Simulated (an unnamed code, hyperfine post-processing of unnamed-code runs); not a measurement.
# NaCrSi2O6: isotropic lines and sites in a paramagnetic 23Na spectrum

Calculated values: DFT, r2SCAN, plane-wave PAW, default files (PAW set soft_2), collinear spin, scalar-relativistic (unnamed code), contact and point-dipole shifts scaled to 320 K with Θ = 0 K (a pure Curie law); spin-only moments, above the ordering temperature.

```cif
data_structure
_symmetry_space_group_name_H-M 'P 1'
_symmetry_Int_Tables_number 1
_cell_length_a 6.4634
_cell_length_b 6.4634
_cell_length_c 5.2720
_cell_angle_alpha 102.792
_cell_angle_beta 102.792
_cell_angle_gamma 84.745
_cell_volume 209.23
loop_
_atom_site_label
_atom_site_type_symbol
_atom_site_fract_x
_atom_site_fract_y
_atom_site_fract_z
_atom_site_occupancy
Cr1 Cr 0.90776 0.09224 0.25000 1
Cr2 Cr 0.09224 0.90776 0.75000 1
Si3 Si 0.38457 0.20114 0.23490 1
Si4 Si 0.79886 0.61543 0.26510 1
Si5 Si 0.61543 0.79886 0.76510 1
Si6 Si 0.20114 0.38457 0.73490 1
Na7 Na 0.30042 0.69958 0.25000 1
Na8 Na 0.69958 0.30042 0.75000 1
O9 O 0.19343 0.03384 0.13721 1
O10 O 0.96616 0.80657 0.36279 1
O11 O 0.80657 0.96616 0.86279 1
O12 O 0.03384 0.19343 0.63721 1
O13 O 0.61982 0.10169 0.30579 1
O14 O 0.89831 0.38018 0.19421 1
O15 O 0.38018 0.89831 0.69421 1
O16 O 0.10169 0.61982 0.80579 1
O17 O 0.36424 0.34313 0.00856 1
O18 O 0.65687 0.63576 0.49144 1
O19 O 0.63576 0.65687 0.99144 1
O20 O 0.34313 0.36424 0.50856 1
```

23Na MAS at 7.05 T (79.4 MHz), 40 kHz, 320 K; contact and dipolar shift alone, no orbital or quadrupolar part; lines under 1.5 % of the strongest are left out. NMR lines, with heights relative to the strongest:

```
position (ppm)  intensity
         -68.8        1.9
         434.7        7.4
         938.1        100
        1441.6         10
```

**Question.** Which lines are isotropic ones rather than spinning sidebands, and which Na atoms give them?

Sidebands are spaced by 503 ppm (the spinning rate over the resonance of 79.4 MHz). An isotropic line need not be the tallest: it is the area-weighted centre of its own family of sidebands, and the one that stays put when the rate is changed. Isotropic shifts: 938 ppm for atom 7 and the 1 atom equivalent to it (3 Cr through links of 94 to 101° (6)), reduced anisotropy -552 ppm.

The run (unnamed code, SCF and fields at the nuclei, r2SCAN, spin-polarised, NaCrSi2O6, 20 atoms, k-mesh 4×4×4, cutoff 500 eV) took 48 s on 4 threads of Intel Xeon Platinum 8175M at 2.50GHz (Skylake/Cascade Lake), shared host.

[Logs are printed without paths, hosts, clocks, repeated set-up lines and the standing remarks that a program may print on its own settings, such as how far it seeks lower states.]

[Hosts, paths, dates, database ids (printed as entryN), source tags and the programs' standing remarks are cut or masked in the printed files.]
